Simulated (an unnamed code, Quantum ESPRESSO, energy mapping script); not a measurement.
**Spin model of VCl2O from collinear orders**

Wanted: the magnetic order of VCl2O, its couplings and an estimate of its ordering temperature, by PBE+U (3.52 eV), QE, GBRV.

Main program and level: Quantum ESPRESSO 7.5; PBE with U = 3.52 eV on V d, ortho-atomic projectors; plane waves, U on orthogonalised atomic orbitals unless named otherwise, collinear spin, no spin–orbit coupling.

Report form: the programs' logs are mostly left out.

## (1) The starting structure

Symmetry: Immm, No. 71, orthorhombic system. The conventional cell has a = 3.518 Å, b = 3.642 Å, c = 13.089 Å, α = 90.00°, β = 90.00°, γ = 90.00°. Nearest to V lie 2 O at 1.82 Å and 4 Cl at 2.42 Å. Cl has 2 V at 2.42 Å nearest. O has 2 V at 1.82 Å nearest. Farther neighbours and most contacts between anions are not listed.

Structure file:

```cif
data_structure
_symmetry_space_group_name_H-M 'P 1'
_symmetry_Int_Tables_number 1
_cell_length_a 7.0172
_cell_length_b 7.0172
_cell_length_c 7.0172
_cell_angle_alpha 150.967
_cell_angle_beta 149.917
_cell_angle_gamma 42.299
_cell_volume 83.85
loop_
_atom_site_label
_atom_site_type_symbol
_atom_site_fract_x
_atom_site_fract_y
_atom_site_fract_z
_atom_site_occupancy
V1 V 0.50000 0.00000 0.50000 1
Cl2 Cl 0.62718 0.62718 0.00000 1
Cl3 Cl 0.37282 0.37282 0.00000 1
O4 O 0.00000 0.00000 0.00000 1
```

The cell comes from a database of computed structures, and need not be the one that the compound takes in experiment.

The U corrects the self-interaction that lets semilocal functionals spread d and f electrons too far. Its value here is typed, not computed. These runs use Quantum ESPRESSO.

## (2) Probe run

One run in the crystal's own cell, under PBE with U = 2.56 eV on V d, ortho-atomic projectors, Quantum ESPRESSO with GBRV potentials, shows which elements keep a moment. Transition or f elements with 0.3 μB or more enter the spin model; moments induced on other atoms do not.

Input file pw.in:

```
&control
  calculation = 'scf'
  prefix = 'pw'
  outdir = './tmp/'
  pseudo_dir = './pseudo/'
  verbosity = 'low'
/
&system
  ibrav = 0
  nat = 4
  ntyp = 3
  ecutwfc = 45
  ecutrho = 360
  nbnd = 26
  occupations = 'smearing'
  smearing = 'fd'
  degauss = 0.00367493
  nspin = 2
  starting_magnetization(1) = 0.1538
/
&electrons
  conv_thr = 1.0e-08
  electron_maxstep = 120
  mixing_beta = 0.3
  mixing_mode = 'plain'
/
ATOMIC_SPECIES
  V 50.9415 V.upf
  Cl 35.4500 Cl.upf
  O 15.9990 O.upf
CELL_PARAMETERS angstrom
  -1.75894400 1.82108000 6.54454900
  1.75894400 -1.82108000 6.54454900
  1.75894400 1.82108000 -6.54454900
ATOMIC_POSITIONS crystal
  V 0.50000000 0.00000000 0.50000000
  Cl 0.62718200 0.62718200 0.00000000
  Cl 0.37281800 0.37281800 0.00000000
  O 0.00000000 0.00000000 0.00000000
K_POINTS automatic
  9 9 9 0 0 0
HUBBARD {ortho-atomic}
U V-3d 2.56
```

Started as:

```console
$ OMP_NUM_THREADS=1 mpirun -n 4 pw.x -nk 4 -in pw.in > pw.out
```

Wall time 5 min (4 MPI ranks of Arm Neoverse V1, shared host); peak memory 1.2 GiB; 20 min of CPU time.

Spin moment in the sphere by atom:

| atom | spin moment in the sphere (μB) |
| --- | --- |
| V1 | 0.867 |
| Cl2 | -0.032 |
| Cl3 | -0.032 |
| O4 | -0.139 |

The run ends ferromagnetic; V carries the moments.

## (3) Order 1: parallel, cell A of 8 atoms

The parallel order is the zero of energy for this cell and mesh.

The potential files are GBRV's for PBE; pw.x takes the functional from them.

Input file pw.in:

```
&control
  calculation = 'scf'
  prefix = 'pw'
  outdir = './tmp/'
  pseudo_dir = './pseudo/'
  verbosity = 'low'
/
&system
  ibrav = 0
  nat = 8
  ntyp = 3
  ecutwfc = 45
  ecutrho = 360
  nbnd = 48
  occupations = 'smearing'
  smearing = 'fd'
  degauss = 0.00367493
  nspin = 2
  starting_magnetization(1) = 0.1538
/
&electrons
  conv_thr = 2.0e-08
  electron_maxstep = 120
  mixing_beta = 0.3
  mixing_mode = 'plain'
/
ATOMIC_SPECIES
  V 50.9415 V.upf
  Cl 35.4500 Cl.upf
  O 15.9990 O.upf
CELL_PARAMETERS angstrom
  0.00000000 -3.64216000 0.00000000
  -1.75894400 1.82108000 -6.54454900
  7.03577600 0.00000000 0.00000000
ATOMIC_POSITIONS crystal
  V 0.50000000 0.00000000 0.00000000
  V 0.50000000 0.00000000 0.50000000
  Cl 0.37281800 0.74563600 0.68640900
  Cl 0.37281800 0.74563600 0.18640900
  Cl 0.62718200 0.25436400 0.81359100
  Cl 0.62718200 0.25436400 0.31359100
  O 0.00000000 0.00000000 0.00000000
  O 0.00000000 0.00000000 0.50000000
K_POINTS automatic
  7 7 4 0 0 0
HUBBARD {ortho-atomic}
U V-3d 3.52
```

Wall time 4.5 min (4 MPI ranks); peak memory 1.5 GiB.

Spin moment in the sphere by atom:

| atom | spin moment in the sphere (μB) |
| --- | --- |
| V1 | 0.895 |
| V2 | 0.895 |
| Cl3 | -0.040 |
| Cl4 | -0.040 |
| Cl5 | -0.040 |
| Cl6 | -0.040 |
| O7 | -0.156 |
| O8 | -0.156 |

The run ends ferromagnetic.

## (4) Compensated +− start in cell A (8 atoms)

This order reverses 2 of the 2 neighbours at 3.52 Å, 0 of the 2 neighbours at 3.64 Å and 4 of the 4 neighbours at 5.06 Å, counted for an average magnetic atom.

Edit pw.in of step 3 so:

```diff
@@ -10,6 +10,6 @@
   nat = 8
-  ntyp = 3
+  ntyp = 4
   ecutwfc = 45
   ecutrho = 360
-  nbnd = 48
+  nbnd = 46
   occupations = 'smearing'
@@ -19,2 +19,3 @@
   starting_magnetization(1) = 0.1538
+  starting_magnetization(2) = -0.1538
 /
@@ -27,3 +28,4 @@
 ATOMIC_SPECIES
-  V 50.9415 V.upf
+  V1 50.9415 V.upf
+  V2 50.9415 V.upf
   Cl 35.4500 Cl.upf
@@ -35,4 +37,4 @@
 ATOMIC_POSITIONS crystal
-  V 0.50000000 0.00000000 0.00000000
-  V 0.50000000 0.00000000 0.50000000
+  V1 0.50000000 0.00000000 0.00000000
+  V2 0.50000000 0.00000000 0.50000000
   Cl 0.37281800 0.74563600 0.68640900
@@ -46,2 +48,3 @@
 HUBBARD {ortho-atomic}
-U V-3d 3.52
+U V1-3d 3.52
+U V2-3d 3.52
```

The job ended after 4.2 min (4 MPI ranks; peak memory 1.5 GiB; 17 min of CPU time).

Spin moment in the sphere by atom:

| atom | spin moment in the sphere (μB) |
| --- | --- |
| V1 | 0.874 |
| V2 | -0.874 |
| Cl3 | 0.000 |
| Cl4 | 0.000 |
| Cl5 | 0.000 |
| Cl6 | 0.000 |
| O7 | -0.147 |
| O8 | 0.147 |

The run ends antiferromagnetic, 2.86 meV a magnetic atom above the parallel order of its cell, a difference that unlike orbital or electronic states can set, not exchange alone.

## (5) Parallel start in cell B (8 atoms)

A new cell needs its own zero of energy.

This run holds the same structure in another cell (a 3.642 → 3.518 Å, c 7.036 → 7.284 Å, α 104.5 → 105.0°, γ 105.0 → 104.5°).

Input file pw.in:

```
&control
  calculation = 'scf'
  prefix = 'pw'
  outdir = './tmp/'
  pseudo_dir = './pseudo/'
  verbosity = 'low'
/
&system
  ibrav = 0
  nat = 8
  ntyp = 3
  ecutwfc = 45
  ecutrho = 360
  nbnd = 48
  occupations = 'smearing'
  smearing = 'fd'
  degauss = 0.00367493
  nspin = 2
  starting_magnetization(1) = 0.1538
/
&electrons
  conv_thr = 2.0e-08
  electron_maxstep = 120
  mixing_beta = 0.3
  mixing_mode = 'plain'
/
ATOMIC_SPECIES
  V 50.9415 V.upf
  Cl 35.4500 Cl.upf
  O 15.9990 O.upf
CELL_PARAMETERS angstrom
  3.51788800 0.00000000 0.00000000
  -1.75894400 1.82108000 6.54454900
  0.00000000 -7.28432000 0.00000000
ATOMIC_POSITIONS crystal
  V 0.00000000 0.00000000 0.25000000
  V 0.00000000 0.00000000 0.75000000
  Cl 0.62718200 0.25436400 0.81359100
  Cl 0.62718200 0.25436400 0.31359100
  Cl 0.37281800 0.74563600 0.68640900
  Cl 0.37281800 0.74563600 0.18640900
  O 0.00000000 0.00000000 0.50000000
  O 0.00000000 0.00000000 0.00000000
K_POINTS automatic
  7 7 4 0 0 0
HUBBARD {ortho-atomic}
U V-3d 3.52
```

Run time: 4.5 min. Hardware: 4 MPI ranks; peak memory 1.6 GiB.

The run ends ferromagnetic. For each magnetic atom its energy differs from the parallel run of the first cell by -0.27 meV, an error that one common reference would have brought in.

## (6) Order 4: compensated +−, cell B of 8 atoms

This order reverses 0 of the 2 neighbours at 3.52 Å, 2 of the 2 neighbours at 3.64 Å and 4 of the 4 neighbours at 5.06 Å, counted for an average magnetic atom.

Edit pw.in of step 5 so:

```diff
@@ -10,6 +10,6 @@
   nat = 8
-  ntyp = 3
+  ntyp = 4
   ecutwfc = 45
   ecutrho = 360
-  nbnd = 48
+  nbnd = 46
   occupations = 'smearing'
@@ -19,2 +19,3 @@
   starting_magnetization(1) = 0.1538
+  starting_magnetization(2) = -0.1538
 /
@@ -27,3 +28,4 @@
 ATOMIC_SPECIES
-  V 50.9415 V.upf
+  V1 50.9415 V.upf
+  V2 50.9415 V.upf
   Cl 35.4500 Cl.upf
@@ -35,4 +37,4 @@
 ATOMIC_POSITIONS crystal
-  V 0.00000000 0.00000000 0.25000000
-  V 0.00000000 0.00000000 0.75000000
+  V1 0.00000000 0.00000000 0.25000000
+  V2 0.00000000 0.00000000 0.75000000
   Cl 0.62718200 0.25436400 0.81359100
@@ -46,2 +48,3 @@
 HUBBARD {ortho-atomic}
-U V-3d 3.52
+U V1-3d 3.52
+U V2-3d 3.52
```

The job ended after 4 min (4 MPI ranks; peak memory 1.6 GiB; 16 min of CPU time).

The run ends antiferromagnetic, 8.18 meV a magnetic atom above the parallel order of its cell, a difference that unlike orbital or electronic states can set, not exchange alone.

## (7) Order 5: parallel, cell C of 8 atoms

This run holds the same structure in another cell (a 3.518 → 5.064 Å, b 7.017 → 5.064 Å, c 7.284 → 7.017 Å, α 105.0 → 89.3°, β 90.0 → 68.9°, γ 104.5 → 88.0°).

Input file pw.in:

```
&control
  calculation = 'scf'
  prefix = 'pw'
  outdir = './tmp/'
  pseudo_dir = './pseudo/'
  verbosity = 'low'
/
&system
  ibrav = 0
  nat = 8
  ntyp = 3
  ecutwfc = 45
  ecutrho = 360
  nbnd = 48
  occupations = 'smearing'
  smearing = 'fd'
  degauss = 0.00367493
  nspin = 2
  starting_magnetization(1) = 0.1538
/
&electrons
  conv_thr = 2.0e-08
  electron_maxstep = 120
  mixing_beta = 0.3
  mixing_mode = 'plain'
/
ATOMIC_SPECIES
  V 50.9415 V.upf
  Cl 35.4500 Cl.upf
  O 15.9990 O.upf
CELL_PARAMETERS angstrom
  -3.51788800 3.64216000 0.00000000
  3.51788800 3.64216000 0.00000000
  -1.75894400 1.82108000 -6.54454900
ATOMIC_POSITIONS crystal
  V 0.25000000 0.25000000 0.00000000
  V 0.75000000 0.75000000 0.00000000
  Cl 0.62718200 0.00000000 0.74563600
  Cl 0.12718200 0.50000000 0.74563600
  Cl 0.37281800 0.00000000 0.25436400
  Cl 0.87281800 0.50000000 0.25436400
  O 0.00000000 0.00000000 0.00000000
  O 0.50000000 0.50000000 0.00000000
K_POINTS automatic
  5 5 5 0 0 0
HUBBARD {ortho-atomic}
U V-3d 3.52
```

Wall time 3.4 min (4 MPI ranks); peak memory 1.4 GiB; 14 min of CPU time.

The run ends ferromagnetic. For each magnetic atom its energy differs from the parallel run of the first cell by -0.48 meV, an error that one common reference would have brought in.

## (8) Order 6: compensated +−, cell C of 8 atoms

This order reverses 2 of the 2 neighbours at 3.52 Å, 2 of the 2 neighbours at 3.64 Å and 0 of the 4 neighbours at 5.06 Å, counted for an average magnetic atom.

Edit pw.in of step 7 so:

```diff
@@ -10,6 +10,6 @@
   nat = 8
-  ntyp = 3
+  ntyp = 4
   ecutwfc = 45
   ecutrho = 360
-  nbnd = 48
+  nbnd = 46
   occupations = 'smearing'
@@ -19,2 +19,3 @@
   starting_magnetization(1) = 0.1538
+  starting_magnetization(2) = -0.1538
 /
@@ -27,3 +28,4 @@
 ATOMIC_SPECIES
-  V 50.9415 V.upf
+  V1 50.9415 V.upf
+  V2 50.9415 V.upf
   Cl 35.4500 Cl.upf
@@ -35,4 +37,4 @@
 ATOMIC_POSITIONS crystal
-  V 0.25000000 0.25000000 0.00000000
-  V 0.75000000 0.75000000 0.00000000
+  V1 0.25000000 0.25000000 0.00000000
+  V2 0.75000000 0.75000000 0.00000000
   Cl 0.62718200 0.00000000 0.74563600
@@ -46,2 +48,3 @@
 HUBBARD {ortho-atomic}
-U V-3d 3.52
+U V1-3d 3.52
+U V2-3d 3.52
```

Run time: 3.1 min. Hardware: 4 MPI ranks; peak memory 1.4 GiB; 12 min of CPU time.

The run ends antiferromagnetic, 9.00 meV a magnetic atom above the parallel order of its cell, a difference that unlike orbital or electronic states can set, not exchange alone.

## (9) Order 7: parallel, cell D of 8 atoms

The parallel order again, as the reference for this cell.

This run holds the same structure in another cell (a 5.064 → 3.518 Å, b 5.064 → 3.642 Å, c 7.017 → 13.089 Å, α 89.3 → 90.0°, β 68.9 → 90.0°, γ 88.0 → 90.0°).

Input file pw.in:

```
&control
  calculation = 'scf'
  prefix = 'pw'
  outdir = './tmp/'
  pseudo_dir = './pseudo/'
  verbosity = 'low'
/
&system
  ibrav = 0
  nat = 8
  ntyp = 3
  ecutwfc = 45
  ecutrho = 360
  nbnd = 48
  occupations = 'smearing'
  smearing = 'fd'
  degauss = 0.00367493
  nspin = 2
  starting_magnetization(1) = 0.1538
/
&electrons
  conv_thr = 2.0e-08
  electron_maxstep = 120
  mixing_beta = 0.3
  mixing_mode = 'plain'
/
ATOMIC_SPECIES
  V 50.9415 V.upf
  Cl 35.4500 Cl.upf
  O 15.9990 O.upf
CELL_PARAMETERS angstrom
  3.51788800 0.00000000 0.00000000
  0.00000000 3.64216000 0.00000000
  0.00000000 0.00000000 13.08909800
ATOMIC_POSITIONS crystal
  V 0.00000000 0.50000000 0.00000000
  V 0.50000000 0.00000000 0.50000000
  Cl 0.00000000 0.00000000 0.62718200
  Cl 0.50000000 0.50000000 0.12718200
  Cl 0.00000000 0.00000000 0.37281800
  Cl 0.50000000 0.50000000 0.87281800
  O 0.00000000 0.00000000 0.00000000
  O 0.50000000 0.50000000 0.50000000
K_POINTS automatic
  7 7 2 0 0 0
HUBBARD {ortho-atomic}
U V-3d 3.52
```

The job ended after 2.5 min (4 MPI ranks; peak memory 1.3 GiB).

The run ends ferromagnetic. For each magnetic atom its energy differs from the parallel run of the first cell by 0.03 meV, an error that one common reference would have brought in.

## (10) Run 8 (compensated +−; cell D, 8 atoms)

This order reverses 0 of the 2 neighbours at 3.52 Å, 0 of the 2 neighbours at 3.64 Å and 0 of the 4 neighbours at 5.06 Å, counted for an average magnetic atom.

Edit pw.in of step 9 so:

```diff
@@ -10,6 +10,6 @@
   nat = 8
-  ntyp = 3
+  ntyp = 4
   ecutwfc = 45
   ecutrho = 360
-  nbnd = 48
+  nbnd = 46
   occupations = 'smearing'
@@ -19,2 +19,3 @@
   starting_magnetization(1) = 0.1538
+  starting_magnetization(2) = -0.1538
 /
@@ -27,3 +28,4 @@
 ATOMIC_SPECIES
-  V 50.9415 V.upf
+  V1 50.9415 V.upf
+  V2 50.9415 V.upf
   Cl 35.4500 Cl.upf
@@ -35,4 +37,4 @@
 ATOMIC_POSITIONS crystal
-  V 0.00000000 0.50000000 0.00000000
-  V 0.50000000 0.00000000 0.50000000
+  V1 0.00000000 0.50000000 0.00000000
+  V2 0.50000000 0.00000000 0.50000000
   Cl 0.00000000 0.00000000 0.62718200
@@ -46,2 +48,3 @@
 HUBBARD {ortho-atomic}
-U V-3d 3.52
+U V1-3d 3.52
+U V2-3d 3.52
```

Wall time 2.5 min (4 MPI ranks); peak memory 1.3 GiB.

The run ends antiferromagnetic, 0.08 meV a magnetic atom above the parallel order of its cell, a difference that unlike orbital or electronic states can set, not exchange alone.

## (11) Mapping onto a Heisenberg model

Each energy difference is a sum of couplings weighted by the pairs that the order reverses. A few near shells are fitted to the differences by least squares. Energies are those extrapolated to zero occupation width, not the free energies F.

The orders that converged (zero: parallel moments in the same cell):

| order | atoms | energy (meV a magnetic atom) | moments (μB) | moments kept as typed | opposed neighbours at 3.52, 3.64, 5.06 Å |
| --- | --- | --- | --- | --- | --- |
| parallel in cell A | 8 | 0.00 | 0.89 | yes | 0, 0, 0 |
| compensated +− in cell A | 8 | 2.86 | 0.87 | yes | 2, 0, 4 |
| parallel in cell B | 8 | 0.00 | 0.90 | yes | 0, 0, 0 |
| compensated +− in cell B | 8 | 8.18 | 0.86 | yes | 0, 2, 4 |
| parallel in cell C | 8 | 0.00 | 0.90 | yes | 0, 0, 0 |
| compensated +− in cell C | 8 | 9.00 | 0.84 | yes | 2, 2, 0 |
| parallel in cell D | 8 | 0.00 | 0.89 | yes | 0, 0, 0 |
| compensated +− in cell D | 8 | 0.08 | 0.89 | yes | 0, 0, 0 |

The Heisenberg fit (each pair counts twice, positive J is ferromagnetic):

| pair | distance (Å) | neighbours | J (meV) |
| --- | --- | --- | --- |
| V–V | 3.52 | 2 | 0.459 |
| V–V | 3.64 | 2 | 1.79 |
| V–V | 5.06 | 4 | 0.128 |

## (12) Results

- couplings: not to be trusted

The warning signs here (open shells started apart) can come from unlike orbital states, and these open shells were not started from one set of occupation matrices, so the fitted couplings are not taken as the crystal's.

9 further runs of the session are left out of this account and of its counts and ranges: runs hit by known faults of a program or its files, repeats, responses too ill-conditioned to give a U, cells squeezed past sense, harmless faults, or fits whose shells could not be counted again from the structure.

[Logs and program files are shortened in this print: banners, set-up blocks, solver, clock and traceback lines can be left out without a mark of their own.]

[Logs are printed without paths, hosts, clocks, repeated set-up lines and the standing remarks that a program may print on its own settings, such as how far it seeks lower states.]

[Hosts, paths, dates, database ids (printed as entryN), source tags and the programs' standing remarks are cut or masked in the printed files.]

[Where a cell is said to come from a database of computed structures, the database is the Materials Project.]
